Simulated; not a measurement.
**The vacancy V_C in C (Fd-3m) at charge +1**

One charge state (+1) of a vacancy in C (Fd-3m), run in a cell of 128 host atoms with 1 C taken out.

Main program and level: unnamed code; plane-wave PAW DFT, PBEsol; relaxation and single points of a defect supercell at fixed charge in a uniform background.

### Step 1. Starting point

The cell holds 127 atoms: 127 C. Cell: a = 10.052 Å, b = 10.052 Å, c = 10.052 Å, α = 60.0°, β = 60.0°, γ = 60.0°. It derives from C (space group Fd-3m). Nearest the centre at fractional (0.500, 0.500, 0.500): C85 at 1.54 Å, C54 at 1.54 Å, C78 at 1.54 Å, C84 at 1.54 Å, C77 at 2.51 Å, C53 at 2.51 Å, C55 at 2.51 Å, C83 at 2.51 Å. The cell carries charge +1.

Screening for the image-charge correction: ε∞ = 5.87, ε0 = 5.87, from a response run on this crystal (DFPT, PBEsol) at that run's own cell.

The cell's shortest repeat is 10.1 Å.

The run is spin-polarised, with the moment locked to 3 μB.

### Step 2. Relaxing the atoms, PBEsol

Each atom starts 0.05 Å or so off its site in a random direction: a symmetric start keeps its symmetry, and would miss off-centre moves and Jahn–Teller distortions. Forces are taken at one point at (¼, ¼, ¼). The cell holds 1 electron fewer than the neutral one, with a uniform background that keeps it neutral on the whole. The moment is locked at 3 μB to get this spin state; other moments, where tried, are runs of their own.

qp1_M3.relax/input.yaml reads:

```yaml
crystal:
  lattice:
    - [0.0, 1.77688093, 1.77688093]
    - [1.77688093, 0.0, 1.77688093]
    - [1.77688093, 1.77688093, 0.0]
  atoms:
    - { symbol: C, position: [0.0, 0.0, 0.0] }
    - { symbol: C, position: [0.25, 0.25, 0.25] }
  supercell: [4, 4, 4]
  defects: [{ vacancy: 84 }]
total_charge: 1
basis:
  ecutwfc: 420
  xc_grid: 2
hamiltonian:
  xc: pbesol
  pseudopotentials: { kind: paw, paw: { folder: soft_1 }, xc_functional: pbe }
kpoints:
  mp_grid: { grid: [1, 1, 1], shift: [0.25, 0.25, 0.25] }
magnetization:
  spin_polarized: true
  initial_magnetization: 3
  spin_locking: { lock_magnetization: hard }
scf:
  occupations: { method: fixed }
  max_iter: 100
output:
  forces: true
  charged_corrections: { epsilon: 5.87, static_epsilon: 5.87 }
relax:
  f_tol: 0.02
  max_steps: 80
  random_displacement: { amplitude: 0.05, seed: 2449 }
checkpoint:
  write: "../qp1_M3.relax.run"
  compress: false
  write_wavefunctions: true
  write_every: 100000
```

Launch:

```bash
$ dft run input.yaml --threads 8 --pin off --max-ram 15073MiB --backend cpu --events-out ev --progress --plain --runs-dir out
```

Numbers of over 12 decimals in the logs are rounded to 6 here.

What it wrote:

```text
[... repeated set-up lines and file paths are left out, and long positions are rounded to six places ...]
Engine: dft, aarch64-unknown-linux-gnu
Pseudopotentials: kind: paw
Pseudopotential: C, paw, valence charge 4, recommended cutoff 420 eV (normal), soft_1/C.paw
Functional definition: PBEsol
  exchange = pbesol_x
  correlation = pbesol_c
Crystal: 127 atoms, lattice volume = 718.100 Å³
Basis set: ecut = 420 eV, 14163 PW (Γ), exchange–correlation on 144×144×144 points (8 copies of the dense FFT grid, shifted against one another)
Bands: 382, of which v1, the nominal top of the filled ones, is band 254 counted from 1 (253 counted from 0)
Symmetry: 1 space group operations
k-points: 1
Non-local potential: C, projectors of the file, l = 0: 2, l = 1: 2, l = 2: 1
PAW form: soft (Blöchl's): semilocal exchange-correlation on the pseudo side does not see the compensation charge
PAW frozen core: C, regenerated for the run's functional, and the local potential with it (the file was generated under x = pbe(κ = 0.804, μ = 0.219515), c = pbe(β = 0.066725))
PAW one-centre angular grid: C, 110 points (default); XC on 64 Gauss nodes
Initial density: superposition of atomic densities (chi_scale 0.1, normalization cell)
Starting moments: Σ|m| = 3 μB on 127 of 127 sites
Initial wavefunctions: pseudopotential atomic-orbital guess
Functional: x = pbesol(κ = 0.804, μ = 0.123457), c = pbesol(β = 0.046)
SCF iter   1: F=—  HF=-31359.199823 eV  |F-HF|=—  |Δ(HF+E_count)|=         —  Δρ=7.03e-2 (↑7.03e-2 ↓6.99e-2)  dr2=9.74e1  dr2_m=5.96e-1  M=3.000 μB ∫|m|=3.001 μB  β_m=0.30  ethr=3.10e-3  ⟨swp⟩=5.0  Hψ=2590  notcnv=0  defer=240
preconditioner: auto → Resta (q_TF=auto, 2.575 Å⁻¹)  ε∞=4.3  [insulator: Δε(μ)=0.113 eV  Ē_g=17.104 eV  n_scr=180 (ndim 8)  ℏωp=31.2 eV  f_vac=0.000  ε∞_Penn≈4.3]
spin=Collinear: Resta preconditioning applied to the charge; magnetization (m = ρ↑ − ρ↓) channel mixes plain (no charge-response kernel on spin).
SCF iter   2: F=—  HF=-31341.724473 eV  |F-HF|=—  |Δ(HF+E_count)|=    1.75e1  Δρ=5.10e-2 (↑5.10e-2 ↓5.07e-2)  dr2=5.16e1  dr2_m=3.36e-1  M=3.000 μB ∫|m|=3.007 μB  β_m=0.65  ethr=3.10e-3  ⟨swp⟩=3.0  Hψ=1298  notcnv=0  defer=246
SCF iter   3: F=—  HF=-31322.180184 eV  |F-HF|=—  |Δ(HF+E_count)|=    1.95e1  Δρ=1.05e-2 (↑1.05e-2 ↓4.53e-3)  dr2=1.80e0  dr2_m=9.74e-2  M=3.000 μB ∫|m|=3.130 μB  β_m=0.63  ethr=3.10e-3  ⟨swp⟩=3.0  Hψ=1044  notcnv=0  defer=250
SCF iter   4: F=—  HF=-31322.151271 eV  |F-HF|=—  |Δ(HF+E_count)|=   2.89e-2  Δρ=7.96e-3 (↑7.96e-3 ↓3.02e-3)  dr2=9.96e-1  dr2_m=6.24e-2  M=3.000 μB ∫|m|=3.106 μB  β_m=0.56  ethr=3.54e-4  ⟨swp⟩=3.0  Hψ=880  notcnv=0  defer=253
SCF iter   5: F=—  HF=-31322.136415 eV  |F-HF|=—  |Δ(HF+E_count)|=   1.49e-2  Δρ=3.19e-3 (↑3.19e-3 ↓1.46e-3)  dr2=1.50e-1  dr2_m=9.51e-3  M=3.000 μB ∫|m|=3.112 μB  β_m=0.70  ethr=1.96e-4  ⟨swp⟩=2.5  Hψ=522  notcnv=0  defer=252
SCF iter   6: F=—  HF=-31322.143058 eV  |F-HF|=—  |Δ(HF+E_count)|=   6.64e-3  Δρ=7.13e-4 (↑7.01e-4 ↓7.13e-4)  dr2=5.98e-3  dr2_m=9.28e-4  M=3.000 μB ∫|m|=3.117 μB  β_m=0.76  ethr=2.97e-5  ⟨swp⟩=3.0  Hψ=782  notcnv=0  defer=253
SCF iter   7: F=—  HF=-31322.147039 eV  |F-HF|=—  |Δ(HF+E_count)|=   3.98e-3  Δρ=1.04e-3 (↑1.04e-3 ↓2.09e-4)  dr2=1.01e-2  dr2_m=2.04e-3  M=3.000 μB ∫|m|=3.120 μB  β_m=0.76  ethr=1.18e-6  ⟨swp⟩=2.5  Hψ=1220  notcnv=0  defer=253
SCF iter   8: F=—  HF=-31322.147640 eV  |F-HF|=—  |Δ(HF+E_count)|=   6.01e-4  Δρ=5.34e-4 (↑5.34e-4 ↓1.03e-4)  dr2=2.23e-3  dr2_m=6.22e-4  M=3.000 μB ∫|m|=3.121 μB  β_m=0.88  ethr=1.18e-6  ⟨swp⟩=2.5  Hψ=709  notcnv=0  defer=253
SCF iter   9: F=—  HF=-31322.148109 eV  |F-HF|=—  |Δ(HF+E_count)|=   4.69e-4  Δρ=5.08e-4 (↑5.08e-4 ↓6.37e-5)  dr2=2.37e-3  dr2_m=5.02e-4  M=3.000 μB ∫|m|=3.123 μB  β_m=0.94  ethr=4.40e-7  ⟨swp⟩=2.5  Hψ=795  notcnv=0  defer=253
SCF iter  10: F=—  HF=-31322.148369 eV  |F-HF|=—  |Δ(HF+E_count)|=   2.60e-4  Δρ=3.47e-4 (↑3.47e-4 ↓2.76e-5)  dr2=1.16e-3  dr2_m=2.15e-4  M=3.000 μB ∫|m|=3.124 μB  β_m=0.97  ethr=4.40e-7  ⟨swp⟩=3.0  Hψ=1033  notcnv=0  defer=253
SCF iter  11: F=—  HF=-31322.148453 eV  |F-HF|=—  |Δ(HF+E_count)|=   8.36e-5  Δρ=2.81e-5 (↑2.81e-5 ↓1.56e-5)  dr2=1.05e-5  dr2_m=1.30e-6  M=3.000 μB ∫|m|=3.125 μB  β_m=0.92  ethr=2.30e-7  ⟨swp⟩=2.5  Hψ=1006  notcnv=0  defer=253
SCF iter  12: F=—  HF=-31322.148453 eV  |F-HF|=—  |Δ(HF+E_count)|=   3.14e-8  Δρ=1.96e-5 (↑1.96e-5 ↓8.29e-6)  dr2=5.16e-6  dr2_m=6.21e-7  M=3.000 μB ∫|m|=3.125 μB  β_m=0.82  ethr=1.97e-9  ⟨swp⟩=3.5  Hψ=1723  notcnv=0
SCF iter  13: F=-31322.148452 eV  HF=-31322.148453 eV  |F-HF|=6.29e-7  |Δ(HF+E_count)|=   2.32e-7  Δρ=9.76e-6 (↑9.76e-6 ↓1.19e-6)  dr2=9.25e-7  dr2_m=1.68e-7  M=3.000 μB ∫|m|=3.125 μB  ethr=1.02e-9  ⟨swp⟩=3.5  Hψ=1482  notcnv=0
SCF 1 converged in 13 iterations: F = -31322.148452 eV  dr2 = 9.25e-7
  greatest PAW one-centre occupation: 0.685 electrons in one spin orbital (limit 2), on the C atom at site 84 (counted from 0), in its partial waves of l = 0
relax step   1: F+E_penalty+E_count = -31322.14845188 eV  Δ(F+E_penalty+E_count) = +0.000e0 eV  max|allowed force component| = 4.040e0 eV/Å  Δτ_max = 0.0000 Å  (13 SCF iters, dr2 threshold 1.00e-5 eV, accepted)
[... the SCF cycles and remarks between the steps are left out from here to the last step ...]
relax step   2: F+E_penalty+E_count = -31327.92836092 eV  Δ(F+E_penalty+E_count) = -5.780e0 eV  max|allowed force component| = 2.038e0 eV/Å  Δτ_max = 0.1208 Å  (8 SCF iters, dr2 threshold 1.00e-4 eV, accepted)
relax step   3: F+E_penalty+E_count = -31329.37520138 eV  Δ(F+E_penalty+E_count) = -1.447e0 eV  max|allowed force component| = 2.915e-1 eV/Å  Δτ_max = 0.0513 Å  (9 SCF iters, dr2 threshold 1.00e-4 eV, accepted)
relax step   4: F+E_penalty+E_count = -31329.35809545 eV  Δ(F+E_penalty+E_count) = +1.711e-2 eV  max|allowed force component| = 3.663e-1 eV/Å  Δτ_max = 0.0257 Å  (12 SCF iters, dr2 threshold 5.31e-6 eV, rejected (line search))
relax step   5: F+E_penalty+E_count = -31329.39807022 eV  Δ(F+E_penalty+E_count) = -2.287e-2 eV  max|allowed force component| = 8.673e-2 eV/Å  Δτ_max = 0.0125 Å  (11 SCF iters, accepted)
relax step   6: F+E_penalty+E_count = -31329.40212499 eV  Δ(F+E_penalty+E_count) = -4.055e-3 eV  max|allowed force component| = 5.263e-2 eV/Å  Δτ_max = 0.0118 Å  (11 SCF iters, dr2 threshold 4.70e-7 eV, accepted)
relax step   7: F+E_penalty+E_count = -31329.40289092 eV  Δ(F+E_penalty+E_count) = -7.659e-4 eV  max|allowed force component| = 1.959e-2 eV/Å  Δτ_max = 0.0048 Å  (9 SCF iters, accepted)
relax step   8: F+E_penalty+E_count = -31329.40307935 eV  Δ(F+E_penalty+E_count) = -1.884e-4 eV  max|allowed force component| = 7.371e-3 eV/Å  Δτ_max = 0.0020 Å  (8 SCF iters, accepted)
relax step   9: F+E_penalty+E_count = -31329.40313867 eV  Δ(F+E_penalty+E_count) = -5.933e-5 eV  max|allowed force component| = 8.173e-3 eV/Å  Δτ_max = 0.0008 Å  (8 SCF iters, accepted)
relax step  10: F+E_penalty+E_count = -31329.40318669 eV  Δ(F+E_penalty+E_count) = -4.801e-5 eV  max|allowed force component| = 7.302e-3 eV/Å  Δτ_max = 0.0004 Å  (8 SCF iters, accepted)
SCF iter   1: F=—  HF=-31329.403923 eV  |F-HF|=—  |Δ(HF+E_count)|=         —  Δρ=8.74e-5 (↑3.68e-5 ↓8.74e-5)  dr2=5.26e-5  dr2_m=9.12e-6  M=3.000 μB ∫|m|=3.215 μB  β_m=0.30  ethr=1.29e-7  ⟨swp⟩=4.0  Hψ=1321  notcnv=0  defer=246
SCF iter   2: F=—  HF=-31329.403207 eV  |F-HF|=—  |Δ(HF+E_count)|=   7.15e-4  Δρ=6.31e-5 (↑2.62e-5 ↓6.31e-5)  dr2=2.51e-5  dr2_m=4.97e-6  M=3.000 μB ∫|m|=3.215 μB  β_m=0.65  ethr=1.04e-8  ⟨swp⟩=1.0  Hψ=780  notcnv=0  defer=246
SCF iter   3: F=—  HF=-31329.403204 eV  |F-HF|=—  |Δ(HF+E_count)|=   3.89e-6  Δρ=2.28e-5 (↑2.28e-5 ↓4.80e-6)  dr2=5.14e-6  dr2_m=1.08e-6  M=3.000 μB ∫|m|=3.216 μB  β_m=0.62  ethr=4.94e-9  ⟨swp⟩=2.0  Hψ=968  notcnv=0  defer=246
SCF iter   4: F=—  HF=-31329.403203 eV  |F-HF|=—  |Δ(HF+E_count)|=   9.04e-8  Δρ=5.47e-6 (↑2.02e-6 ↓5.47e-6)  dr2=5.01e-7  dr2_m=4.11e-8  M=3.000 μB ∫|m|=3.216 μB  β_m=0.60  ethr=1.01e-9  ⟨swp⟩=2.0  Hψ=611  notcnv=0  defer=246
SCF iter   5: F=—  HF=-31329.403204 eV  |F-HF|=—  |Δ(HF+E_count)|=   1.17e-7  Δρ=9.35e-6 (↑9.35e-6 ↓2.43e-6)  dr2=6.31e-7  dr2_m=2.17e-7  M=3.000 μB ∫|m|=3.216 μB  β_m=0.60  ethr=9.88e-11  ⟨swp⟩=2.5  Hψ=853  notcnv=0  defer=246
SCF iter   6: F=—  HF=-31329.403204 eV  |F-HF|=—  |Δ(HF+E_count)|=   1.14e-7  Δρ=4.23e-6 (↑4.23e-6 ↓1.10e-6)  dr2=1.46e-7  dr2_m=4.22e-8  M=3.000 μB ∫|m|=3.216 μB  β_m=0.61  ethr=9.88e-11  ⟨swp⟩=2.5  Hψ=804  notcnv=0  defer=246
iter 7 did not close the SCF: its close was put off for a magnetic moment that had not settled (scf_convergence_deferred on its scf_iter line)
SCF iter   7: F=-31329.403204 eV  HF=-31329.403204 eV  |F-HF|=6.78e-9  |Δ(HF+E_count)|=   1.87e-8  Δρ=1.33e-6 (↑1.33e-6 ↓5.05e-7)  dr2=1.27e-8  dr2_m=4.51e-9  M=3.000 μB ∫|m|=3.216 μB  β_m=0.74  ethr=1.97e-11  ⟨swp⟩=3.5  Hψ=1629  notcnv=0
SCF iter   8: F=-31329.403204 eV  HF=-31329.403204 eV  |F-HF|=4.15e-10  |Δ(HF+E_count)|=   2.80e-9  Δρ=2.66e-7 (↑2.66e-7 ↓1.55e-7)  dr2=7.36e-10  dr2_m=1.83e-10  M=3.000 μB ∫|m|=3.216 μB  ethr=2.51e-12  ⟨swp⟩=1.0  Hψ=1829  notcnv=0
SCF 11 converged in 8 iterations: F = -31329.403204 eV  dr2 = 7.36e-10
relax step  11: F+E_penalty+E_count = -31329.40320370 eV  Δ(F+E_penalty+E_count) = -1.701e-5 eV  max|allowed force component| = 4.428e-3 eV/Å  Δτ_max = 0.0003 Å  (8 SCF iters, accepted)
NSCF: frozen V_eff on 1 k-points
the band table was solved once a step of the walk had ended and its energy, with any forces and stress, was formed, with the checks that follow a solve (3681 applications of the Hamiltonian). They found nothing against the state; [...]
SCF converged after 8 iterations
Stability checked in part: among states of this total moment the steps that led to this state did not find it unstable. No probe was made; neither looks for a lower state of another moment (fixed_total_moment; see scf.lower_state_search)
Magnetization: 3.0000 μB (255.0000 up, 252.0000 down)
Absolute magnetization: 3.2214 μB (∫|ρ↑−ρ↓|, with the PAW one-centre terms)
Spin contamination: 0.0255 ħ² per cell (⟨S²⟩ above its minimum at these occupations)
Per-site moments (μB) at R_I (Å): [(0.00750358, 0.633768), (0.00525789, 0.633768), (0.00635352, 0.633859), [... 124 left out ...]
Free energy (F): -31329.403204 eV
Harris-Foulkes:  -31329.403204 eV  (|F-HF|=4.15e-10)
Internal energy: -31329.403204 eV  (E = F + TS)
E sigma→0 (E₀):  -31329.403204 eV
Fermi energy:    13.864057 (↑ 14.651142, ↓ 12.936815) eV
--- Per-component energies (eV) ---
  E_band       = 2184.136652
  E_kinetic    = 11399.994427
  E_local      = -7181.990035  (includes V_loc(G=0)·N_el)
  E_nonlocal   = 2916.794789
  E_hartree    = 1742.626890
  E_xc         = -6010.298387
  E_vxc        = -7445.002034  (∫ρ·V_xc dr)
  E_paw        = -12201.059830  (= ΣΔE_a)
  E_vpaw       = -990.916845  (= ΣTr[D̂ρ^β])
  E_aug_tail   = 0.002576  (compensation charges beyond the density's cutoff)
  E_ewald      = -21998.153395
  E_core_change = 2.679762  (= ΣΔE_core)
  E_smearing   = -0.000000  (= −TS)
  E_closure    = -0.000000  (closes the sum)
  E_deformation_potential = 21.637893  (in the stress; not in F)
  Σ components = -31329.403204   (vs F -31329.403204, Δ=0.00e0)
--- Forces (eV/Å), atoms counted from 1 ---
  atom   1  C      0.00081602     0.00021377    -0.00116320
  atom   2  C     -0.00124561    -0.00086202     0.00068337
  [... 50 atoms left out ...]
  atom  53  C     -0.00143532    -0.00025529     0.00115986
  atom  54  C     -0.00057137    -0.00442810     0.00111853
  atom  55  C      0.00030291     0.00386203    -0.00007636
  [... 5 atoms left out ...]
  atom  61  C     -0.00254317     0.00035149     0.00088715
  [... 16 atoms left out ...]
  atom  78  C      0.00037618     0.00215365     0.00077321
  atom  79  C     -0.00005211     0.00149420     0.00009275
  [... 4 atoms left out ...]
  atom  84  C      0.00048340     0.00074473    -0.00092412
  atom  85  C     -0.00194290     0.00190596     0.00034639
  [... 6 atoms left out ...]
  atom  92  C     -0.00249044     0.00073378    -0.00097846
  [... 15 atoms left out ...]
  atom 108  C      0.00097560    -0.00020839     0.00046042
  [... 19 atoms left out ...]
  max |Σ_I F_I| component: 7.59e-6 eV/Å
--- Charged-cell corrections in eV (Makov–Payne, q = +1.000 e, ε = 5.870) ---
  F (periodic)     = -31329.403204  (uncorrected; the corrections below are reported, never added to it)
  E_corr1          = +0.395605  (monopole, q²α_M/2εL)
  F Makov-Payne    = -31329.007599  (F + E_corr1; no measured alignment; for a localised charge, not one spread in a band: unchecked)
  no potential alignment in this run, which stands beside a crystal: run the host's input off dft write-host-input, and read the two finished runs by dft place-levels (neither reads a slab, a wire or a sheet, whose cell leaves a vacuum)
--- Band table (eV) ---
  k-point 0 ↑: bands = ["-8.1896", "-7.3254", "-6.7786", "-6.7735", [... 374 left out ...] "24.1972", "24.3198", "24.3247", "24.3653"]
  k-point 0 ↓: bands = ["-8.1644", "-7.3007", "-6.7578", "-6.7467", [... 374 left out ...] "24.2451", "24.3486", "24.3533", "24.3933"]
--- Relaxed structure (11 steps of the walk, 10 accepted, 0 SCFs on fresh bases) ---
  F+E_penalty+E_count = -31329.40320370 eV   max|allowed force component| = 4.428e-3 eV/Å
  atoms:
    - { symbol: C, position: [-0.000472, 0.000804, -0.000389] }
    - { symbol: C, position: [0.062361, 0.062331, 0.062455] }
    [... 50 atoms left out ...]
    - { symbol: C, position: [0.249706, 0.500509, 0.500475] }
    - { symbol: C, position: [0.297247, 0.564952, 0.569258] }
    - { symbol: C, position: [0.249258, 0.500602, 0.749668] }
    [... 5 atoms left out ...]
    - { symbol: C, position: [0.251862, 0.747728, 0.500320] }
    [... 16 atoms left out ...]
    - { symbol: C, position: [0.564564, 0.302940, 0.564640] }
    - { symbol: C, position: [0.498470, 0.254689, 0.747014] }
    [... 4 atoms left out ...]
    - { symbol: C, position: [0.569169, 0.564954, 0.297324] }
    - { symbol: C, position: [0.567881, 0.567843, 0.567970] }
    [... 6 atoms left out ...]
    - { symbol: C, position: [0.500179, 0.749423, 0.500269] }
    [... 15 atoms left out ...]
    - { symbol: C, position: [0.746939, 0.254674, 0.498557] }
    [... 19 atoms left out ...]
```

It took 6.5 min on 8 threads of Arm Neoverse N1, shared host; peak memory 3.3 GiB; 48 min of CPU time.

Step by step:

```csv
step,energy less that of the first step (eV),largest force component (eV/Å)
1,0.0000,4.0403
2,-5.7799,2.0382
3,-7.2267,0.2915
4,-7.2096,0.3663
5,-7.2496,0.0867
6,-7.2537,0.0526
7,-7.2544,0.0196
8,-7.2546,0.0074
9,-7.2547,0.0082
10,-7.2547,0.0073
11,-7.2548,0.0044
```

Relaxation step 4 was tried and not accepted.

The atoms that moved most (Å, from the sites as typed, ahead of the random displacement, the mean shift of all atoms taken out):

```csv
atom,dx,dy,dz,length
C85,0.076,0.081,0.076,0.135
C84,-0.091,-0.056,0.064,0.125
C54,0.064,-0.056,-0.091,0.125
C78,-0.054,0.034,-0.054,0.083
C79,0.011,-0.028,0.022,0.037
C108,0.022,-0.028,0.011,0.037
C90,-0.003,0.020,-0.015,0.025
C61,-0.015,0.020,-0.003,0.025
```

The largest force component ends at 0.0044 eV/Å, within the tolerance of 0.02 eV/Å. The energy fell by 7.25 eV, counted from the randomly displaced start.

The atoms nearest to the centre after the run:

```csv
atom,distance (Å)
C78,1.617
C84,1.664
C54,1.664
C85,1.672
C108,2.474
C79,2.474
C90,2.492
C61,2.492
C77,2.494
C116,2.506
C86,2.506
C92,2.509
C83,2.510
C53,2.511
C114,2.514
C55,2.515
```

(Continued in part 2 of 2.)

[Logs are printed without paths, hosts, clocks, repeated set-up lines and the standing remarks that a program may print on its own settings, such as how far it seeks lower states.]

[Hosts, paths, dates, database ids (printed as entryN), source tags and the programs' standing remarks are cut or masked in the printed files.]

[A defect's name tells the site on which it was built; relaxed atoms can leave that site.]

[For some hosts the program warned that the k-mesh of the response run may be too coarse for force constants and the static dielectric constant; such warnings are not shown here.]
